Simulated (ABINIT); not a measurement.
## Quasiparticle gap of TlBr (Pm-3m) in ABINIT

Aim: the G0W0 gap of TlBr (Pm-3m) on PBE, step by step.

Method: PBE and many-body steps on it, plane waves, in ABINIT 10.8.3.

## (1) The structure

The structure is cubic, space group Pm-3m (No. 221). The conventional cell has a = 3.980 Å, b = 3.980 Å, c = 3.980 Å, α = 90.00°, β = 90.00°, γ = 90.00°. Nearest to Tl lie 8 Br at 3.45 Å. Nearest to Br lie 8 Tl at 3.45 Å. Farther neighbours and most contacts between anions are not listed.

The cell and positions come from the Crystallography Open Database and are kept as given unless a step says otherwise. Spin-orbit coupling is left out unless a step names it.

## (2) Ground state

This step: ABINIT 10.8.3; DFT, PBE, plane waves, norm-conserving pseudopotentials.

The ground-state density comes first.

Contents of run.abi:

```
acell 3*1.0 Angstrom
rprim 
  3.980000000000 0.000000000000 0.000000000000
  0.000000000000 3.980000000000 0.000000000000
  0.000000000000 0.000000000000 3.980000000000
ntypat 2
znucl 81 35
natom 2
typat 1 2
xred 
  0.000000000000 0.000000000000 0.000000000000
  0.500000000000 0.500000000000 0.500000000000
pp_dirpath "pseudos"
pseudos "Tl.upf, Br.upf"
ecut 34
ngkpt 6 6 6
nshiftk 1
shiftk 0 0 0
kptopt 1
chksymbreak 0
nband 24
occopt 1
tolvrs 1e-10
nstep 60
prtwf 0
optforces 0
optstress 0
indata_prefix "in"
outdata_prefix "out"
tmpdata_prefix "tmp"
```

Command:

```sh
OMP_NUM_THREADS=1 mpirun -n 8 abinit run.abi > log
```

Numbers of over 12 decimals in the logs are rounded to 6 here.

What it wrote:

```text
.Version 10.8.3 of ABINIT. v10.8.2 released Aug 2026.

 Symmetries : space group Pm -3 m (#221); Bravais cP (primitive cubic)
================================================================================
 Values of the parameters that define the memory need of the present run
     intxc =       0    ionmov =       0      iscf =       7    lmnmax =       7
     lnmax =       7     mgfft =      40  mpssoang =       4    mqgrid =    3001
     natom =       2  nloc_mem =       1    nspden =       1   nspinor =       1
    nsppol =       1      nsym =      48    n1xccc =    2501    ntypat =       2
    occopt =       1   xclevel =       2
-    mband =          24        mffmem =           1         mkmem =           3
       mpw =        4052          nfft =       64000          nkpt =          20
================================================================================
  Rough estimation (10% accuracy) of disk space for files :
================================================================================

--------------------------------------------------------------------------------
------------- Echo of variables that govern the present computation ------------
--------------------------------------------------------------------------------
 -outvars: echo values of preprocessed input variables --------
            acell      1.8897261259E+00  1.8897261259E+00  1.8897261259E+00 Bohr

      chksymbreak           0
             ecut      3.40000000E+01 Hartree
-          fftalg         312

              ixc     -101130
              kpt      0.00000000E+00  0.00000000E+00  0.00000000E+00
                       1.66666667E-01  0.00000000E+00  0.00000000E+00
                       3.33333333E-01  0.00000000E+00  0.00000000E+00
                       5.00000000E-01  0.00000000E+00  0.00000000E+00
                       1.66666667E-01  1.66666667E-01  0.00000000E+00
                       3.33333333E-01  1.66666667E-01  0.00000000E+00
                       5.00000000E-01  1.66666667E-01  0.00000000E+00
                       3.33333333E-01  3.33333333E-01  0.00000000E+00
                       5.00000000E-01  3.33333333E-01  0.00000000E+00
   [... 9 further rows ...]
                       5.00000000E-01  5.00000000E-01  3.33333333E-01
                       5.00000000E-01  5.00000000E-01  5.00000000E-01
         kptrlatt        6    0    0      0    6    0      0    0    6
          kptrlen      4.51266599E+01
P           mkmem           3
            natom           2
            nband          24
            ngfft          40      40      40
             nkpt          20
            nstep          60
             nsym          48
           ntypat           2
              occ      2.000000  2.000000  2.000000  2.000000  2.000000  2.000000
                       2.000000  2.000000  2.000000  2.000000  2.000000  2.000000
                       2.000000  2.000000  2.000000  2.000000  2.000000  2.000000
                       2.000000  0.000000  0.000000  0.000000  0.000000  0.000000
        optforces           0
        optstress           0
            prtwf           0
            rprim      3.9800000000E+00  0.0000000000E+00  0.0000000000E+00
[...]
spgroup         221

           tolvrs      1.00000000E-10

             xred      0.0000000000E+00  0.0000000000E+00  0.0000000000E+00
[...]
znucl       81.00000   35.00000

================================================================================

 chkinp: Checking input parameters for consistency.

================================================================================
== DATASET  1 ==================================================================
-   mpi_nproc: 8, omp_nthreads: 1 (-1 if OMP is not activated)

--- !DatasetInfo
iteration_state: {dtset: 1, }
dimensions: {natom: 2, nkpt: 20, mband: 24, nsppol: 1, nspinor: 1, nspden: 1, mpw: 4052, }
cutoff_energies: {ecut:  34.0, pawecutdg:  -1.0, }
electrons: {nelect:   3.80000000E+01, charge:   0.00000000E+00, occopt:   1.00000000E+00, tsmear:   1.00000000E-02, }

 Real(R)+Recip(G) space primitive vectors, cartesian coordinates (Bohr,Bohr^-1):
 R(1)=  7.5211100  0.0000000  0.0000000  G(1)=  0.1329591  0.0000000  0.0000000
 R(2)=  0.0000000  7.5211100  0.0000000  G(2)=  0.0000000  0.1329591  0.0000000
 R(3)=  0.0000000  0.0000000  7.5211100  G(3)=  0.0000000  0.0000000  0.1329591
 Unit cell volume ucvol=  4.2544735E+02 bohr^3
 Angles (23,13,12)=  9.00000000E+01  9.00000000E+01  9.00000000E+01 degrees

 getcut: wavevector=  0.0000  0.0000  0.0000  ngfft=  40  40  40
         ecut(hartree)=     34.000   => boxcut(ratio)=   2.02616

--- Pseudopotential description ------------------------------------------------
- Tl Generated using ONCVPSP code by D. R. Hamann
- 81.00000  21.00000  220201                  znucl, zion, pspdat
12 -101130 3 -1 2026                          pspcod,pspxc,lmax,lloc,mmax
     nproj     2     2     2     1
  pspatm : epsatm=   25.91746799
         --- l  ekb(1:nproj) -->
[...]
3    7.670230
 pspatm: atomic psp has been read  and splines computed

- Br Generated using ONCVPSP code by D. R. Hamann
- 35.00000  17.00000  171031                  znucl, zion, pspdat
12 -101130 2 -1 1098                          pspcod,pspxc,lmax,lloc,mmax
     nproj     2     2     2     0
  pspatm : epsatm=   32.00824270
         --- l  ekb(1:nproj) -->
[...]
2   -9.090900   -4.055053
 pspatm: atomic psp has been read  and splines computed

   2.20117701E+03                                ecore*ucvol(ha*bohr**3)
--------------------------------------------------------------------------------

_setup2: Arith. and geom. avg. npw (full set) are    4029.292    4029.272

================================================================================

--- !BeginCycle
iteration_state: {dtset: 1, }
solver: {iscf: 7, nstep: 60, nline: 4, wfoptalg: 0, }
tolerances: {tolvrs: 1.00E-10, }

     iter   Etot(hartree)      deltaE(h)  residm     vres2
 ETOT  1  -326.29565021150    -3.263E+02 2.630E-01 9.633E+01
 ETOT  2  -326.49110814108    -1.955E-01 1.140E-02 8.344E+00
 ETOT  3  -326.49341046282    -2.302E-03 1.004E-03 2.155E-01
 ETOT  4  -326.49345603919    -4.558E-05 1.602E-03 8.047E-02
 ETOT  5  -326.49346659537    -1.056E-05 3.218E-04 1.979E-03
 ETOT  6  -326.49346737207    -7.767E-07 5.520E-04 8.226E-05
 ETOT  7  -326.49346738454    -1.247E-08 1.319E-04 8.915E-07
 ETOT  8  -326.49346738471    -1.643E-10 4.111E-04 1.951E-08
 ETOT  9  -326.49346738471    -3.638E-12 1.088E-04 9.113E-10
 ETOT 10  -326.49346738471     2.444E-12 2.340E-04 1.681E-11

 At SCF step   10       vres2   =  1.68E-11 < tolvrs=  1.00E-10 =>converged.

--- !ResultsGS
iteration_state: {dtset: 1, }
comment   : Summary of ground state results
lattice_vectors:
- [  7.5211100,   0.0000000,   0.0000000, ]
- [  0.0000000,   7.5211100,   0.0000000, ]
- [  0.0000000,   0.0000000,   7.5211100, ]
lattice_lengths: [   7.52111,    7.52111,    7.52111, ]
lattice_angles: [ 90.000,  90.000,  90.000, ] # degrees, (23, 13, 12)
lattice_volume:   4.2544735E+02
convergence: {deltae:  2.444E-12, res2:  1.681E-11, residm:  2.340E-04, diffor:  0.000E+00, }
etotal    :  -3.26493467E+02
entropy   :   0.00000000E+00
fermie    :   1.40602578E-01
cartesian_stress_tensor: null
pressure_GPa: null
xred      :
- [  0.0000E+00,   0.0000E+00,   0.0000E+00, Tl]
- [  5.0000E-01,   5.0000E-01,   5.0000E-01, Br]
cartesian_forces: null
force_length_stats: {min: null, max: null, mean: null, }

 Integrated electronic density in atomic spheres:
 ------------------------------------------------
 Atom  Sphere_radius  Integrated_density
    1        2.00000         17.33463539
    2        2.00000         14.19170026
================================================================================

 ----iterations are completed or convergence reached----

 Mean square residual over all n,k,spin=   87.046E-08; max=  23.395E-05
 reduced coordinates (array xred) for    2 atoms
       0.000000000000      0.000000000000      0.000000000000
       0.500000000000      0.500000000000      0.500000000000
 rms dE/dt=  0.0000E+00; max dE/dt=  0.0000E+00; dE/dt below (all hartree)
    1       0.000000000000      0.000000000000      0.000000000000
    2       0.000000000000      0.000000000000      0.000000000000

 cartesian coordinates (angstrom) at end:
    1      0.000000     0.000000     0.000000
    2      1.990000     1.990000     1.990000
 length scales=  1.889726125908  1.889726125908  1.889726125908 bohr
              =  1.000000000000  1.000000000000  1.000000000000 angstroms
 prteigrs : about to open file out_EIG
 Fermi (or HOMO) energy (hartree) =   0.14060   Average Vxc (hartree)=  -0.34822
 Eigenvalues (hartree) for nkpt=  20  k points:
 kpt#   1, nband= 24, wtk=  0.00463, kpt=  0.0000  0.0000  0.0000 (reduced coord)
  -4.46988   -2.45276   -2.45276   -2.45276   -2.04517   -2.04517   -2.04517   -2.04516
  -2.04516   -0.36422   -0.23094   -0.23094   -0.22448   -0.22448   -0.22448   -0.03016
   0.09279    0.09279    0.09279    0.39857    0.39857    0.40627    0.40627    0.40627
 prteigrs : prtvol=0 or 1, do not print more k-points.

--- !EnergyTerms
iteration_state     : {dtset: 1, }
comment             : Components of total free energy in Hartree
kinetic             :  1.32442376936394E+02
hartree             :  9.21343225457668E+01
xc                  : -5.66693693132428E+01
Ewald energy        : -1.75759259554774E+02
psp_core            :  5.17379419602164E+00
local_psp           : -2.81665086809098E+02
non_local_psp       : -4.21502453857751E+01
total_energy        : -3.26493467384707E+02
total_energy_eV     : -8.88433984779487E+03
band_energy         : -4.66096688406452E+01

== END DATASET(S) ==============================================================
================================================================================

 -outvars: echo values of variables after computation  --------
           etotal     -3.2649346738E+02
            nband          24
             nkpt          20
          spgroup         221
 [... the other variables as echoed above ...]

 Calculation completed.
```

Wall time 17 s (8 MPI ranks of Intel Xeon Platinum 8175M at 2.50GHz (Skylake/Cascade Lake), shared host); peak memory 0.63 GiB; 2.2 min of CPU time.

Numbers from this step:

```yaml
total_energy: -8884.3398 eV
gap: 1.863 eV
k_of_the_valence_top: 0.5, 0, 0
k_of_the_conduction_bottom: 0.5, 0, 0
least_direct_gap: 1.863 eV
```

The gap is direct, at (0.500, 0.000, 0.000).

(Part 1 of 3 ends here.)

[Paths, hosts, dates, memory and timing lines, banners, echoed tables and standing remarks are left out of the program output.]

[Logs are printed without paths, hosts, clocks, repeated set-up lines and the standing remarks that a program may print on its own settings, such as how far it seeks lower states.]

[Runs of the session that timed out or met a known fault of the program may be left out.]

[Hosts, paths, dates, database ids (printed as entryN), source tags and the programs' standing remarks are cut or masked in the printed files.]

[G0W0 gaps are taken among the corrected bands and points alone; a level outside them can change the order at an edge.]

[Where the unnamed code stands beside ABINIT at settings called matched, ABINIT's density can come from a denser mesh and the files from another edition; pairs whose starting gaps differed by over 0.03 eV were left out, so agreement reads better than it is.]
